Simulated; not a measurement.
**Si_i (6-fold void) (0) in a 72-atom cell of SiO2 (P3_221)**

One charge state (0) of a self-interstitial in SiO2 (P3_221), run in a cell of 72 host atoms with 1 Si put in.

Calculated with an electronic-structure code; plane-wave PAW DFT, PBEsol, HSE06 and PBE0; relaxation and single points of a defect supercell.

Report form: the programs' logs are mostly left out.

### Step 1. The structure

The cell holds 73 atoms: 25 Si and 48 O. Its edges and angles: a = 9.896 Å, b = 9.896 Å, c = 10.882 Å, α = 90.0°, β = 90.0°, γ = 120.0°. It derives from SiO2 (space group P3_221). Nearest the centre at fractional (0.463, 0.174, 0.405): Si73 at 0.00 Å, O9 at 2.18 Å, Si3 at 2.19 Å, O17 at 2.19 Å, O40 at 2.19 Å, O23 at 2.19 Å, O7 at 2.37 Å, O43 at 2.63 Å.

Structure file:

The host's dielectric constants go in as inputs: (2.49, 2.49, 2.52) for the electrons alone, (4.63, 4.63, 4.85) with the ions, from a response run on this crystal (DFPT, PBEsol) at that run's own cell.

The cell's shortest repeat is 9.9 Å.

### Step 2. Relaxing the atoms, PBEsol

Each atom starts 0.05 Å or so off its site in a random direction. Forces are taken at one point at (¼, ¼, ¼).

q0.relax/input.yaml

```yaml
crystal:
  lattice:
    - [4.94823701, 0.0, 0.0]
    - [-2.4741185, 4.28529895, 0.0]
    - [0.0, 0.0, 5.44124108]
  atoms:
    - { symbol: Si, position: [0.0, 0.470263, 0.333333] }
    - { symbol: Si, position: [0.529737, 0.529737, 0.0] }
    - { symbol: Si, position: [0.470263, 0.0, 0.666667] }
    - { symbol: O, position: [0.145358, 0.732865, 0.547981] }
    - { symbol: O, position: [0.587508, 0.854642, 0.881314] }
    - { symbol: O, position: [0.267135, 0.412492, 0.214648] }
    - { symbol: O, position: [0.412492, 0.267135, 0.785352] }
    - { symbol: O, position: [0.854642, 0.587508, 0.118686] }
    - { symbol: O, position: [0.732865, 0.145358, 0.452019] }
  supercell: [2, 2, 2]
  defects:
    - { interstitial: { symbol: Si, position: [0.462931, 0.173328, 0.405135] } }
basis:
  ecutwfc: 420
  xc_grid: 2
hamiltonian:
  xc: pbesol
  pseudopotentials: { kind: paw, paw: { folder: soft_1 }, xc_functional: pbe }
kpoints:
  mp_grid: { grid: [1, 1, 1], shift: [0.25, 0.25, 0.25] }
scf:
  occupations: { method: fixed }
  max_iter: 100
output:
  forces: true
  charged_corrections:
    epsilon: [2.49, 2.49, 2.52]
    static_epsilon: [4.63, 4.63, 4.85]
    defect_position: [0.463281, 0.173531, 0.405135]
relax:
  f_tol: 0.02
  max_steps: 60
  random_displacement: { amplitude: 0.05, seed: 8655 }
checkpoint:
  write: "../q0.relax.run"
  compress: false
  write_wavefunctions: true
  write_every: 100000
```

Run with:

```bash
dft run input.yaml --threads 8 --pin off --max-ram 18841MiB --backend cpu --events-out ev --progress --plain --runs-dir out
```

Elapsed: 76 s, on 8 threads of Arm Neoverse V2, shared host; peak memory 1.6 GiB; 9.1 min of CPU time.

The steps of the relaxation:

| step | energy less that of the first step (eV) | largest force component (eV/Å) |
| --- | --- | --- |
| 1 | 0.0000 | 5.8837 |
| 2 | -3.2012 | 3.1668 |
| 3 | -5.5091 | 1.0603 |
| 4 | -6.0339 | 1.2141 |
| 5 | -6.2157 | 0.4698 |
| 6 | -6.3344 | 0.3504 |
| 7 | -6.2609 | 0.3504 |
| 8 | -6.3440 | 0.4153 |
| 9 | -6.2774 | 0.8369 |
| 10 | -6.3786 | 0.0834 |
| 11 | -6.3811 | 0.0681 |
| 12 | -6.3826 | 0.0181 |

Relaxation steps 7, 9 were tried and not accepted.

The atoms that moved most (Å, from the sites as typed, ahead of the random displacement, the mean shift of all atoms taken out):

| atom | dx | dy | dz | length |
| --- | --- | --- | --- | --- |
| O9 | -0.305 | 0.003 | -0.323 | 0.444 |
| O51 | 0.145 | 0.261 | 0.323 | 0.439 |
| O7 | -0.257 | -0.219 | 0.150 | 0.370 |
| O41 | 0.313 | 0.113 | -0.153 | 0.366 |
| Si73 | 0.229 | 0.234 | 0.125 | 0.350 |
| O8 | -0.048 | 0.238 | -0.017 | 0.243 |
| O49 | -0.189 | 0.150 | 0.019 | 0.242 |
| O23 | -0.060 | -0.209 | -0.021 | 0.218 |

The largest force component ends at 0.0181 eV/Å, within the tolerance of 0.02 eV/Å. The energy fell by 6.38 eV, counted from the randomly displaced start.

Neighbours of Si73 at the end:

| atom | distance (Å) |
| --- | --- |
| O40 | 1.937 |
| O17 | 1.939 |
| Si47 | 2.399 |
| Si3 | 2.402 |
| O43 | 2.665 |
| O23 | 2.669 |
| O9 | 2.815 |
| O51 | 2.815 |

Among the atoms that came to bonding distance: Si47–Si73 2.40 Å (from 2.85).

### Step 3. Geometry, HSE06

A change of functional changes the forces, most of all where a carrier localises, so the structure is relaxed again under HSE06.

The sampling is now the zone centre alone.

q0.hrelax/input.yaml

```yaml
crystal:
  checkpoint: "../q0.relax.run"
  host: checkpoint
basis:
  ecutwfc: 420
  xc_grid: 2
hamiltonian:
  xc: hse06
  pseudopotentials: { kind: paw, paw: { folder: soft_1 } }
kpoints:
  mp_grid: { grid: [1, 1, 1] }
scf:
  occupations: { method: fixed }
  max_iter: 100
output:
  forces: true
  charged_corrections:
    epsilon: [2.49, 2.49, 2.52]
    static_epsilon: [4.63, 4.63, 4.85]
    defect_position: [0.463281, 0.173531, 0.405135]
relax:
  f_tol: 0.03
  max_steps: 40
  escape_saddle: false
checkpoint:
  read: "../q0.relax.run"
  write: "../q0.hrelax.run"
  compress: false
  write_wavefunctions: true
  write_every: 100000
```

Run time: 6.8 min. Hardware: 8 threads; peak memory 2.2 GiB.

Relaxation path:

| step | energy less that of the first step (eV) | largest force component (eV/Å) |
| --- | --- | --- |
| 1 | 0.0000 | 0.3543 |
| 2 | -0.0723 | 0.2255 |
| 3 | 0.3522 | 1.7879 |
| 4 | -0.1431 | 0.4535 |
| 5 | -0.1902 | 0.2037 |
| 6 | -0.1812 | 0.3336 |
| 7 | -0.2051 | 0.1872 |
| 8 | -0.2102 | 0.0745 |
| 9 | -0.2123 | 0.0217 |

Relaxation steps 3, 6 were tried and not accepted.

The atoms that moved most (Å):

| atom | dx | dy | dz | length |
| --- | --- | --- | --- | --- |
| O25 | 0.073 | -0.107 | 0.126 | 0.181 |
| O23 | 0.043 | -0.109 | -0.129 | 0.174 |
| O43 | 0.068 | -0.089 | 0.123 | 0.166 |
| O59 | 0.057 | -0.106 | -0.114 | 0.166 |
| O5 | 0.082 | -0.095 | -0.088 | 0.153 |
| O61 | 0.036 | -0.107 | 0.076 | 0.136 |
| O7 | 0.041 | -0.088 | 0.070 | 0.119 |
| O41 | 0.044 | -0.080 | -0.067 | 0.113 |

The largest force component ends at 0.0217 eV/Å, within the tolerance of 0.03 eV/Å. The energy fell by 0.21 eV.

Neighbours of Si73 at the end:

| atom | distance (Å) |
| --- | --- |
| O17 | 1.920 |
| O40 | 1.923 |
| Si47 | 2.421 |
| Si3 | 2.421 |
| O43 | 2.729 |
| O23 | 2.730 |
| O51 | 2.797 |
| O9 | 2.798 |

### Step 4. Single point on the relaxed structure

This run also reports how far each state near the gap is spread.

q0.hyb/input.yaml

```yaml
crystal:
  checkpoint: "../q0.hrelax.run"
  host: checkpoint
basis:
  ecutwfc: 420
  xc_grid: 2
hamiltonian:
  xc: hse06
  pseudopotentials: { kind: paw, paw: { folder: soft_1 } }
kpoints:
  mp_grid: { grid: [1, 1, 1] }
scf:
  occupations: { method: fermi_dirac, width: 0.01 }
  max_iter: 100
output:
  forces: true
  charged_corrections:
    epsilon: [2.49, 2.49, 2.52]
    static_epsilon: [4.63, 4.63, 4.85]
    defect_position: [0.463281, 0.173531, 0.405135]
  eigenvalues: true
  eigenstates: { localisation: true }
  populations: true
checkpoint:
  read: "../q0.hrelax.run"
  write: "../q0.hyb.run"
  compress: false
  write_wavefunctions: false
  write_every: 100000
```

Elapsed: 47 s, on 8 threads; peak memory 2.3 GiB; 5.7 min of CPU time.

States next to the filling edge at the first k-point, on the run's own zero (eigenstates.tsv). The participation number counts the atoms that a state is spread over, of 73; bands count from 0.

| spin | band | energy (eV) | occupation | participation | largest share on | share |
| --- | --- | --- | --- | --- | --- | --- |
| both | 188 | 1.245 | 2.00 | 12.2 | O22 | 0.18 |
| both | 189 | 1.325 | 2.00 | 21.3 | O53 | 0.12 |
| both | 190 | 1.463 | 2.00 | 9.9 | O53 | 0.20 |
| both | 191 | 1.550 | 2.00 | 9.1 | O22 | 0.21 |
| both | 192 | 2.655 | 2.00 | 6.5 | Si73 | 0.33 |
| both | 193 | 4.843 | 2.00 | 5.5 | Si73 | 0.38 |
| both | 194 | 8.759 | 0.00 | 9.0 | Si73 | 0.30 |
| both | 195 | 9.286 | 0.00 | 32.6 | Si73 | 0.13 |
| both | 196 | 9.543 | 0.00 | 7.0 | Si73 | 0.34 |
| both | 197 | 11.017 | 0.00 | 41.6 | Si73 | 0.06 |
| both | 198 | 11.104 | 0.00 | 49.2 | Si73 | 0.04 |

Under HSE06 at the zone centre alone, the highest filled state is spread over 6 of 73 atoms, and the lowest empty one, 3.92 eV above it, is spread over 9 of 73 atoms.

Löwdin populations of the atoms near the centre, and their excess over far atoms of the same element, which can also hold differences between inequivalent host sites (the log counts sites from 0):

| atom | distance from the centre (Å) | electrons | excess |
| --- | --- | --- | --- |
| Si73 | 0.34 | 3.537 | 1.333 |
| O17 | 1.97 | 6.718 | -0.070 |
| O40 | 1.99 | 6.718 | -0.070 |
| Si3 | 2.09 | 2.439 | 0.235 |
| O23 | 2.49 | 6.799 | 0.011 |
| O9 | 2.54 | 6.777 | -0.011 |
| O7 | 2.64 | 6.769 | -0.019 |
| Si47 | 2.73 | 2.439 | 0.235 |

### Step 5. Single point

The energy is taken again at one point at (¼, ¼, ¼), on the same structure.

The sampling is now one point at (¼, ¼, ¼).

q0.hybq/input.yaml, as its differences from q0.hyb/input.yaml of step 4:

```diff
@@ -10,3 +10,3 @@
 kpoints:
-  mp_grid: { grid: [1, 1, 1] }
+  mp_grid: { grid: [1, 1, 1], shift: [0.25, 0.25, 0.25] }
 scf:
@@ -21,7 +21,5 @@
   eigenvalues: true
-  eigenstates: { localisation: true }
-  populations: true
 checkpoint:
   read: "../q0.hrelax.run"
-  write: "../q0.hyb.run"
+  write: "../q0.hybq.run"
   compress: false
```

It took 2.3 min on 8 threads; peak memory 2.8 GiB.

Under HSE06 at one point at (¼, ¼, ¼) the largest force component on this structure is 0.05 eV/Å. Filled and empty levels lie 3.99 eV apart.

### Step 6. Single point on the relaxed structure, PBE0

PBE0 on the same structure is run to see how far the result rests on the functional; the sampling changes too, to the zone centre alone, so differences hold both changes.

The sampling is now the zone centre alone.

q0.hyb2/input.yaml, as its differences from q0.hybq/input.yaml of step 5:

```diff
@@ -7,6 +7,6 @@
 hamiltonian:
-  xc: hse06
+  xc: pbe0
   pseudopotentials: { kind: paw, paw: { folder: soft_1 } }
 kpoints:
-  mp_grid: { grid: [1, 1, 1], shift: [0.25, 0.25, 0.25] }
+  mp_grid: { grid: [1, 1, 1] }
 scf:
@@ -23,3 +23,3 @@
   read: "../q0.hrelax.run"
-  write: "../q0.hybq.run"
+  write: "../q0.hyb2.run"
   compress: false
```

The job ended after 49 s (8 threads; peak memory 2.3 GiB; 6 min of CPU time).

Under PBE0 at the zone centre alone the largest force component on this structure is 0.02 eV/Å. Filled and empty levels lie 4.68 eV apart, against 3.92 eV under HSE06 at the same k-points.

### Step 7. Results

| Quantity | Value |
| --- | --- |
| charge | 0 |
| total moment | none, the run has no spin polarisation |
| energy gained in the first finished relaxation of this state as set up | 6.38 eV, from the start as set up |
| largest displacement from the places given at the start (HSE06) | 0.45 Å, counted against the far atoms |
| neighbours of Si73 (HSE06) | O 1.92, O 1.92, Si 2.42, Si 2.42, O 2.73, O 2.73 Å |
| highest filled state at the first k-point | spread over 6 of 73 atoms |
| lowest empty state at the first k-point | 3.92 eV above it, spread over 9 of 73 atoms |

**Reading.** At charge 0 the cell relaxes by 6.38 eV from its start (a figure that depends in part on that start) in its first finished relaxation; after the last one (HSE06) atoms stand up to 0.45 Å from the places given at the start; at the first k-point the highest filled state is spread over 6 of 73 atoms and the lowest empty one lies 3.92 eV above it. The energy fell by 6.383 eV from the randomly displaced start; against the sites as typed, O9 ends farthest off, by 0.44 Å, once the mean shift is taken out. Under HSE06, from the first step to the last the energy fell by 0.212 eV, and the largest move was 0.18 Å (O25). Limits: sampling at the zone centre alone can move energies of charged and open-shell states by tenths of an eV or more in cells of this size; the structures are those of HSE06.

[Logs are printed without paths, hosts, clocks, repeated set-up lines and the standing remarks that a program may print on its own settings, such as how far it seeks lower states.]

[Hosts, paths, dates, database ids (printed as entryN), source tags and the programs' standing remarks are cut or masked in the printed files.]

[A defect's name tells the site on which it was built; relaxed atoms can leave that site.]

[For some hosts the program warned that the k-mesh of the response run may be too coarse for force constants and the static dielectric constant; such warnings are not shown here.]
